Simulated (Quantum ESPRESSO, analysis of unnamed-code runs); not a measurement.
Entries from a set of simulations; values are calculated unless marked as measured.

### V_Cl in LiCl (Fm-3m): configuration coordinates (+1/0) (Quantum ESPRESSO)

The cell holds 31 atoms: 16 Li and 15 Cl. Its edges and angles: a = 8.917 Å, b = 8.917 Å, c = 8.917 Å, α = 109.5°, β = 109.5°, γ = 109.5°. It derives from LiCl. Nearest the centre at fractional (0.500, 0.500, 0.500): Li12 at 2.57 Å, Li6 at 2.58 Å, Li15 at 2.58 Å, Li10 at 2.59 Å, Li16 at 2.59 Å, Li7 at 2.60 Å, Cl26 at 3.61 Å, Cl23 at 3.62 Å.

```yaml
method: Quantum ESPRESSO plane-wave DFT, PBE, GBRV 1.5 PBE potentials; relaxation of all atoms of a defect supercell at fixed charge in a uniform background (and 2 further levels or steps)
program: Quantum ESPRESSO 7.5 and analysis of the unnamed code runs 0.2.0
settings_of_one_run: cutoff 612.256 eV, 85 bands, potential files Cl: cl_pbe_v1.4.uspp.F.UPF, Li: li_pbe_v1.4.uspp.F.UPF, valence Cl: 7.0, Li: 3.0 e, potential kinds Cl: us, Li: us
cost: 10 runs, 11 min in all on 4 MPI ranks of Arm Neoverse V1, shared host (the runs of this entry)
notes: The program’s warnings: negative rho. These are differences at fixed charge from uncorrected cell energies; ions beyond the cell can’t answer, so in an ionic host they are too small. No level is placed here, since that needs the host’s edges and a correction. Limits: one start from small random displacements, which can miss a deeper distorted minimum; one cell of 31 atoms at the zone centre, images 8.9 Å apart; that one point can miss the host’s band edges, so a level near an edge may be bound by the sampling alone; PBE makes the gap too small and tends to spread out bound carriers.
delta_q: 1.69 amu½ Å
relaxation_energy_of_charge_plus_1: 0.59 eV
relaxation_energy_of_charge_0: 0.38 eV
huang_rhys_factor_of_charge_0: 11.2
```

The change of charge moves the atoms by ΔQ = 1.69 amu½ Å, and the cell's lattice takes up 0.59 eV (charge +1) and 0.38 eV (charge 0). From the minimum of charge 0 to that of charge +1 the largest moves are 0.22 to 0.24 Å, by 6 Li atoms, 2.6 Å from the defect's centre.

[Logs are printed without paths, hosts, clocks, repeated set-up lines and the standing remarks that a program may print on its own settings, such as how far it seeks lower states.]

[Hosts, paths, dates, database ids (printed as entryN), source tags and the programs' standing remarks are cut or masked in the printed files.]
